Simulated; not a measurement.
# C_Zn in CaZnC2O6 (R-3), charge +2, part 2 of 3

Aim: the structure, spin and electronic states of C_Zn in CaZnC2O6 (R-3) with charge +2. The model is a cell of 80 host atoms with 1 Zn taken out and 1 C put in.

Plane-wave PAW DFT, PBEsol; relaxation and single points of a defect supercell at fixed charge in a uniform background.

So far: The starting structure; Relaxing the atoms, PBEsol.

## Step 3: Geometry

Level of this step: plane-wave PAW DFT, PBEsol; relaxation of all atoms of a defect supercell at fixed charge in a uniform background.

Each atom starts 0.05 Å or so off its site in a random direction: a symmetric start keeps its symmetry, and would miss off-centre moves and Jahn–Teller distortions. Forces are taken at one point at (¼, ¼, ¼). The cell holds 2 electrons fewer than the neutral one, with a uniform background that keeps it neutral on the whole. The moment is locked at 2 μB to get this spin state; other moments, where tried, are runs of their own.

Run again with a Fermi–Dirac width of 0.01 eV in place of fixed occupations.

File qp2_M2.relax_smeared/input.yaml:

```yaml
crystal:
  lattice:
    - [4.80970327, 2.77688344, 10.62710257]
    - [-4.80970327, 2.77688344, 10.62710257]
    - [0.0, -5.55376699, 10.62710255]
  atoms:
    - { symbol: Ca, position: [0.0, 0.0, 0.0] }
    - { symbol: Zn, position: [0.25, 0.25, 0.25] }
    - { symbol: C, position: [0.37886208, 0.37886208, 0.37886208] }
    - { symbol: C, position: [0.12113792, 0.12113792, 0.12113792] }
    - { symbol: O, position: [0.36525568, 0.01819241, 0.25096024] }
    - { symbol: O, position: [0.25096024, 0.36525568, 0.01819241] }
    - { symbol: O, position: [0.01819241, 0.25096024, 0.36525568] }
    - { symbol: O, position: [0.13474432, 0.48180759, 0.24903976] }
    - { symbol: O, position: [0.24903976, 0.13474432, 0.48180759] }
    - { symbol: O, position: [0.48180759, 0.24903976, 0.13474432] }
    - { symbol: Ca, position: [0.0, 0.0, 0.5] }
    - { symbol: C, position: [0.25, 0.25, 0.75] }
    - { symbol: C, position: [0.37886208, 0.37886208, 0.87886208] }
    - { symbol: C, position: [0.12113792, 0.12113792, 0.62113792] }
    - { symbol: O, position: [0.36525568, 0.01819241, 0.75096024] }
    - { symbol: O, position: [0.25096024, 0.36525568, 0.51819241] }
    - { symbol: O, position: [0.01819241, 0.25096024, 0.86525568] }
    - { symbol: O, position: [0.13474432, 0.48180759, 0.74903976] }
    - { symbol: O, position: [0.24903976, 0.13474432, 0.98180759] }
    - { symbol: O, position: [0.48180759, 0.24903976, 0.63474432] }
    - { symbol: Ca, position: [0.0, 0.5, 0.0] }
    - { symbol: Zn, position: [0.25, 0.75, 0.25] }
    - { symbol: C, position: [0.37886208, 0.87886208, 0.37886208] }
    - { symbol: C, position: [0.12113792, 0.62113792, 0.12113792] }
    - { symbol: O, position: [0.36525568, 0.51819241, 0.25096024] }
    - { symbol: O, position: [0.25096024, 0.86525568, 0.01819241] }
    - { symbol: O, position: [0.01819241, 0.75096024, 0.36525568] }
    - { symbol: O, position: [0.13474432, 0.98180759, 0.24903976] }
    - { symbol: O, position: [0.24903976, 0.63474432, 0.48180759] }
    - { symbol: O, position: [0.48180759, 0.74903976, 0.13474432] }
    - { symbol: Ca, position: [0.0, 0.5, 0.5] }
    - { symbol: Zn, position: [0.25, 0.75, 0.75] }
    - { symbol: C, position: [0.37886208, 0.87886208, 0.87886208] }
    - { symbol: C, position: [0.12113792, 0.62113792, 0.62113792] }
    - { symbol: O, position: [0.36525568, 0.51819241, 0.75096024] }
    - { symbol: O, position: [0.25096024, 0.86525568, 0.51819241] }
    - { symbol: O, position: [0.01819241, 0.75096024, 0.86525568] }
    - { symbol: O, position: [0.13474432, 0.98180759, 0.74903976] }
    - { symbol: O, position: [0.24903976, 0.63474432, 0.98180759] }
    - { symbol: O, position: [0.48180759, 0.74903976, 0.63474432] }
    - { symbol: Ca, position: [0.5, 0.0, 0.0] }
    - { symbol: Zn, position: [0.75, 0.25, 0.25] }
    - { symbol: C, position: [0.87886208, 0.37886208, 0.37886208] }
    - { symbol: C, position: [0.62113792, 0.12113792, 0.12113792] }
    - { symbol: O, position: [0.86525568, 0.01819241, 0.25096024] }
    - { symbol: O, position: [0.75096024, 0.36525568, 0.01819241] }
    - { symbol: O, position: [0.51819241, 0.25096024, 0.36525568] }
    - { symbol: O, position: [0.63474432, 0.48180759, 0.24903976] }
    - { symbol: O, position: [0.74903976, 0.13474432, 0.48180759] }
    - { symbol: O, position: [0.98180759, 0.24903976, 0.13474432] }
    - { symbol: Ca, position: [0.5, 0.0, 0.5] }
    - { symbol: Zn, position: [0.75, 0.25, 0.75] }
    - { symbol: C, position: [0.87886208, 0.37886208, 0.87886208] }
    - { symbol: C, position: [0.62113792, 0.12113792, 0.62113792] }
    - { symbol: O, position: [0.86525568, 0.01819241, 0.75096024] }
    - { symbol: O, position: [0.75096024, 0.36525568, 0.51819241] }
    - { symbol: O, position: [0.51819241, 0.25096024, 0.86525568] }
    - { symbol: O, position: [0.63474432, 0.48180759, 0.74903976] }
    - { symbol: O, position: [0.74903976, 0.13474432, 0.98180759] }
    - { symbol: O, position: [0.98180759, 0.24903976, 0.63474432] }
    - { symbol: Ca, position: [0.5, 0.5, 0.0] }
    - { symbol: Zn, position: [0.75, 0.75, 0.25] }
    - { symbol: C, position: [0.87886208, 0.87886208, 0.37886208] }
    - { symbol: C, position: [0.62113792, 0.62113792, 0.12113792] }
    - { symbol: O, position: [0.86525568, 0.51819241, 0.25096024] }
    - { symbol: O, position: [0.75096024, 0.86525568, 0.01819241] }
    - { symbol: O, position: [0.51819241, 0.75096024, 0.36525568] }
    - { symbol: O, position: [0.63474432, 0.98180759, 0.24903976] }
    - { symbol: O, position: [0.74903976, 0.63474432, 0.48180759] }
    - { symbol: O, position: [0.98180759, 0.74903976, 0.13474432] }
    - { symbol: Ca, position: [0.5, 0.5, 0.5] }
    - { symbol: Zn, position: [0.75, 0.75, 0.75] }
    - { symbol: C, position: [0.87886208, 0.87886208, 0.87886208] }
    - { symbol: C, position: [0.62113792, 0.62113792, 0.62113792] }
    - { symbol: O, position: [0.86525568, 0.51819241, 0.75096024] }
    - { symbol: O, position: [0.75096024, 0.86525568, 0.51819241] }
    - { symbol: O, position: [0.51819241, 0.75096024, 0.86525568] }
    - { symbol: O, position: [0.63474432, 0.98180759, 0.74903976] }
    - { symbol: O, position: [0.74903976, 0.63474432, 0.98180759] }
    - { symbol: O, position: [0.98180759, 0.74903976, 0.63474432] }
  host:
    repeats: [2, 2, 2]
    atoms:
      - { symbol: Ca, position: [0.0, 0.0, 0.0] }
      - { symbol: Zn, position: [0.5, 0.5, 0.5] }
      # ... 8 more atoms of the perfect host
total_charge: 2
basis:
  ecutwfc: 420
  xc_grid: 2
hamiltonian:
  xc: pbesol
kpoints:
  mp_grid: { grid: [1, 1, 1], shift: [0.25, 0.25, 0.25] }
magnetization:
  spin_polarized: true
  initial_magnetization: 2
  spin_locking: { lock_magnetization: hard }
scf:
  occupations: { method: fermi_dirac, width: 0.01 }
  max_iter: 60
output:
  forces: true
  charged_corrections:
    epsilon: [3.38, 3.38, 2.61]
    static_epsilon: [10.54, 10.54, 8.61]
    defect_position: [0.25, 0.25, 0.75]
relax:
  f_tol: 0.02
  max_steps: 80
  random_displacement: { amplitude: 0.05, seed: 1661 }
checkpoint:
  write: "../qp2_M2.relax_smeared.run"
  compress: false
  write_wavefunctions: true
  write_every: 100000
```

On the command line:

```bash
> dft run input.yaml --threads 4 --pin off --max-ram 7536MiB --backend cpu --events-out ev --progress --plain --runs-dir out
```

Numbers of over 12 decimals in the logs are rounded to 6 here.

The log of the run:

```text
[...]
Crystal: 80 atoms, lattice volume = 851.613 Å³
Basis set: ecut = 420 eV, 16631 PW (Γ), exchange–correlation on 162×162×162 points (8 copies of the dense FFT grid, shifted against one another)
Bands: 340, of which v1, the nominal top of the filled ones, is band 259 counted from 1 (258 counted from 0)
Symmetry: 1 space group operations
k-points: 1
[...]
Starting moments: Σ|m| = 2 μB on 80 of 80 sites
[...]
SCF iter   1: F=—  HF=-68517.209848 eV  |F-HF|=—  |Δ(HF+E_count)|=         —  Δρ=6.61e-2 (↑6.24e-2 ↓6.61e-2)  dr2=1.76e2  dr2_m=3.74e-1  M=2.000 μB ∫|m|=2.055 μB  β_m=0.30  ethr=3.10e-3  ⟨swp⟩=12.0  Hψ=3418  notcnv=0  defer=44
[...]
SCF iter  22: F=-68460.579084 eV  HF=-68460.579084 eV  |F-HF|=1.36e-7  |Δ(HF+E_count)|=   2.50e-9  Δρ=3.81e-6 (↑1.09e-6 ↓3.81e-6)  dr2=2.10e-7  dr2_m=2.39e-8  M=2.000 μB ∫|m|=2.242 μB  ethr=1.42e-10  ⟨swp⟩=2.0  Hψ=1116  notcnv=0
SCF 1 converged in 22 iterations: F = -68460.579084 eV  dr2 = 2.10e-7
[...]
relax step   1: F+E_penalty+E_count = -68460.57908407 eV  Δ(F+E_penalty+E_count) = +0.000e0 eV  max|allowed force component| = 4.958e0 eV/Å  Δτ_max = 0.0000 Å  (22 SCF iters, dr2 threshold 1.00e-5 eV, accepted)
[...]
relax step   2: F+E_penalty+E_count = -68462.03808604 eV  Δ(F+E_penalty+E_count) = -1.459e0 eV  max|allowed force component| = 2.188e0 eV/Å  Δτ_max = 0.1447 Å  (13 SCF iters, dr2 threshold 1.00e-4 eV, accepted)
relax step   3: F+E_penalty+E_count = -68463.64191551 eV  Δ(F+E_penalty+E_count) = -1.604e0 eV  max|allowed force component| = 1.944e0 eV/Å  Δτ_max = 0.2000 Å  (19 SCF iters, dr2 threshold 1.00e-4 eV, accepted)
relax step   4: F+E_penalty+E_count = -68464.48717684 eV  Δ(F+E_penalty+E_count) = -8.453e-1 eV  max|allowed force component| = 2.181e0 eV/Å  Δτ_max = 0.1687 Å  (18 SCF iters, dr2 threshold 1.00e-4 eV, accepted)
relax step   5: F+E_penalty+E_count = -68465.22771544 eV  Δ(F+E_penalty+E_count) = -7.405e-1 eV  max|allowed force component| = 4.521e0 eV/Å  Δτ_max = 0.1998 Å  (14 SCF iters, dr2 threshold 1.00e-4 eV, accepted)
relax step   6: F+E_penalty+E_count = -68466.23730063 eV  Δ(F+E_penalty+E_count) = -1.010e0 eV  max|allowed force component| = 2.281e0 eV/Å  Δτ_max = 0.2000 Å  (13 SCF iters, dr2 threshold 1.00e-4 eV, accepted)
relax step   7: F+E_penalty+E_count = -68466.60124343 eV  Δ(F+E_penalty+E_count) = -3.639e-1 eV  max|allowed force component| = 3.585e-1 eV/Å  Δτ_max = 0.2000 Å  (12 SCF iters, dr2 threshold 1.00e-4 eV, accepted)
relax step   8: F+E_penalty+E_count = -68466.43950946 eV  Δ(F+E_penalty+E_count) = +1.617e-1 eV  max|allowed force component| = 8.568e-1 eV/Å  Δτ_max = 0.1760 Å  (17 SCF iters, dr2 threshold 8.03e-6 eV, rejected (line search))
relax step   9: F+E_penalty+E_count = -68466.70684597 eV  Δ(F+E_penalty+E_count) = -1.056e-1 eV  max|allowed force component| = 1.514e-1 eV/Å  Δτ_max = 0.0880 Å  (25 SCF iters, accepted)
relax step  10: F+E_penalty+E_count = -68466.71586951 eV  Δ(F+E_penalty+E_count) = -9.024e-3 eV  max|allowed force component| = 1.100e-1 eV/Å  Δτ_max = 0.1000 Å  (17 SCF iters, dr2 threshold 1.43e-6 eV, accepted)
relax step  11: F+E_penalty+E_count = -68466.72423986 eV  Δ(F+E_penalty+E_count) = -8.370e-3 eV  max|allowed force component| = 1.000e-1 eV/Å  Δτ_max = 0.0376 Å  (17 SCF iters, dr2 threshold 2.16e-6 eV, accepted)
relax step  12: F+E_penalty+E_count = -68466.72613274 eV  Δ(F+E_penalty+E_count) = -1.893e-3 eV  max|allowed force component| = 2.136e-2 eV/Å  Δτ_max = 0.0155 Å  (13 SCF iters, dr2 threshold 5.28e-6 eV, accepted)
SCF iter   1: F=—  HF=-68466.726028 eV  |F-HF|=—  |Δ(HF+E_count)|=         —  Δρ=4.78e-4 (↑3.43e-4 ↓4.78e-4)  dr2=3.14e-3  dr2_m=2.32e-4  M=2.000 μB ∫|m|=2.150 μB  β_m=0.30  ethr=5.82e-6  ⟨swp⟩=6.0  Hψ=1876  notcnv=0  defer=150
[...]
SCF iter  15: F=-68466.726356 eV  HF=-68466.726356 eV  |F-HF|=1.31e-8  |Δ(HF+E_count)|=   5.18e-9  Δρ=8.12e-7 (↑3.05e-7 ↓8.12e-7)  dr2=1.76e-8  dr2_m=1.07e-9  M=2.000 μB ∫|m|=2.150 μB  ethr=1.06e-11  ⟨swp⟩=2.0  Hψ=1667  notcnv=0
SCF 13 converged in 15 iterations: F = -68466.726356 eV  dr2 = 1.76e-8
relax step  13: F+E_penalty+E_count = -68466.72635625 eV  Δ(F+E_penalty+E_count) = -2.235e-4 eV  max|allowed force component| = 1.971e-2 eV/Å  Δτ_max = 0.0058 Å  (15 SCF iters, accepted)
NSCF: frozen V_eff on 1 k-points
the band table was solved once a step of the walk had ended and its energy, with any forces and stress, was formed, with the checks that follow a solve (2594 applications of the Hamiltonian). They found nothing against the state; [...]
SCF converged after 15 iterations
Stability checked in part: among states of this total moment the steps that led to this state did not find it unstable. No probe was made; neither looks for a lower state of another moment (fixed_total_moment; see scf.lower_state_search)
Magnetization: 2.0000 μB (260.0000 up, 258.0000 down)
Absolute magnetization: 2.1546 μB (∫|ρ↑−ρ↓|, with the PAW one-centre terms)
[...]
Per-site moments (μB) at R_I (Å): [(6.347683842546815e-5, 0.962919), (0.012074, 0.853050), (0.00339188, 0.510452), [... 77 left out ...]
Free energy (F): -68466.726356 eV
[...]
Internal energy: -68466.711570 eV  (E = F + TS)
E sigma→0 (E₀):  -68466.718963 eV
Entropy (-TS):   -0.014786 eV (-0.185 meV/atom)
Fermi energy:    5.956422 (↑ 7.909249, ↓ 5.511517) eV
[...]
--- Forces (eV/Å), atoms counted from 1 ---
  atom   1  Ca    -0.00179413    -0.00259905    -0.00110579
  atom   2  Zn    -0.00110681    -0.00192774     0.00125477
  atom   3  C     -0.00252090     0.00209817    -0.00707507
  [... 8 atoms left out ...]
  atom  12  C      0.00981437    -0.00008197     0.01971309
  [... 2 atoms left out ...]
  atom  15  O     -0.00017415     0.00128468    -0.00128846
  atom  16  O     -0.00655259    -0.00127035    -0.01285684
  atom  17  O     -0.00462811    -0.00570081    -0.01530192
  atom  18  O     -0.00051052     0.00296663     0.00186973
  atom  19  O      0.00001060    -0.00095567     0.00099474
  atom  20  O     -0.00041087    -0.00103717     0.00134155
  [... 32 atoms left out ...]
  atom  53  C      0.00540538     0.00129673     0.00236684
  atom  54  C      0.00002978     0.00164315    -0.00149185
  [... 26 atoms left out ...]
  max |Σ_I F_I| component: 6.67e-5 eV/Å
[...]
--- Band table (eV) ---
[...]
--- Relaxed structure (13 steps of the walk, 12 accepted, 0 SCFs on fresh bases) ---
  F+E_penalty+E_count = -68466.72635625 eV   max|allowed force component| = 1.971e-2 eV/Å
  atoms:
    - { symbol: Ca, position: [0.005793, 0.004354, -0.007029] }
    - { symbol: Zn, position: [0.256376, 0.247287, 0.246764] }
    - { symbol: C, position: [0.365311, 0.376167, 0.404134] }
    [... 8 atoms left out ...]
    - { symbol: C, position: [0.178283, 0.334582, 0.706317] }
    [... 2 atoms left out ...]
    - { symbol: O, position: [0.353687, -0.010307, 0.756987] }
    - { symbol: O, position: [0.209553, 0.383386, 0.549256] }
    - { symbol: O, position: [0.056316, 0.274065, 0.827097] }
    - { symbol: O, position: [0.137969, 0.456023, 0.732900] }
    - { symbol: O, position: [0.246483, 0.141372, 1.001861] }
    - { symbol: O, position: [0.508212, 0.239815, 0.657354] }
    [... 32 atoms left out ...]
    - { symbol: C, position: [0.890079, 0.392150, 0.853246] }
    - { symbol: C, position: [0.633911, 0.113210, 0.631225] }
    [... 26 atoms left out ...]
```

Wall time 5.1 min (4 threads of Intel Xeon 6975P-C (Granite Rapids), shared host); peak memory 3.5 GiB; 20 min of CPU time.

Step by step:

| step | energy less that of the first step (eV) | largest force component (eV/Å) |
| --- | --- | --- |
| 1 | 0.0000 | 4.9576 |
| 2 | -1.4590 | 2.1878 |
| 3 | -3.0628 | 1.9435 |
| 4 | -3.9081 | 2.1814 |
| 5 | -4.6486 | 4.5210 |
| 6 | -5.6582 | 2.2811 |
| 7 | -6.0222 | 0.3585 |
| 8 | -5.8604 | 0.8568 |
| 9 | -6.1278 | 0.1514 |
| 10 | -6.1368 | 0.1100 |
| 11 | -6.1452 | 0.1000 |
| 12 | -6.1470 | 0.0214 |
| 13 | -6.1473 | 0.0197 |

Relaxation step 8 was tried and not accepted.

The atoms that moved most (Å, from the sites as typed, ahead of the random displacement, the mean shift of all atoms taken out):

| atom | dx | dy | dz | length |
| --- | --- | --- | --- | --- |
| C12 | -0.754 | 0.277 | -0.332 | 0.869 |
| O47 | -0.113 | -0.391 | 0.248 | 0.477 |
| O20 | 0.169 | -0.080 | 0.418 | 0.458 |
| O17 | 0.070 | 0.380 | 0.241 | 0.455 |
| O18 | 0.137 | 0.025 | -0.416 | 0.438 |
| O15 | 0.079 | -0.146 | -0.366 | 0.402 |
| O46 | 0.281 | 0.177 | -0.205 | 0.390 |
| O16 | -0.289 | -0.239 | 0.078 | 0.383 |

The largest force component ends at 0.0197 eV/Å, within the tolerance of 0.02 eV/Å. The energy fell by 6.15 eV, counted from the randomly displaced start.

Neighbours of C12 at the end:

| atom | distance (Å) |
| --- | --- |
| O16 | 1.369 |
| O17 | 1.380 |
| O18 | 1.386 |
| C53 | 2.383 |
| C34 | 2.431 |
| C3 | 2.540 |
| O75 | 2.637 |
| O29 | 2.896 |
| O15 | 2.902 |

Among the atoms that came to bonding distance: O16–C12 1.37 Å (from 2.10); O17–C12 1.38 Å (from 2.10); O18–C12 1.39 Å (from 2.10).

(Continued in part 3 of 3.)

[Logs are printed without paths, hosts, clocks, repeated set-up lines and the standing remarks that a program may print on its own settings, such as how far it seeks lower states.]

[Hosts, paths, dates, database ids (printed as entryN), source tags and the programs' standing remarks are cut or masked in the printed files.]

[A defect's name tells the site on which it was built; relaxed atoms can leave that site.]

[For some hosts the program warned that the k-mesh of the response run may be too coarse for force constants and the static dielectric constant; such warnings are not shown here.]
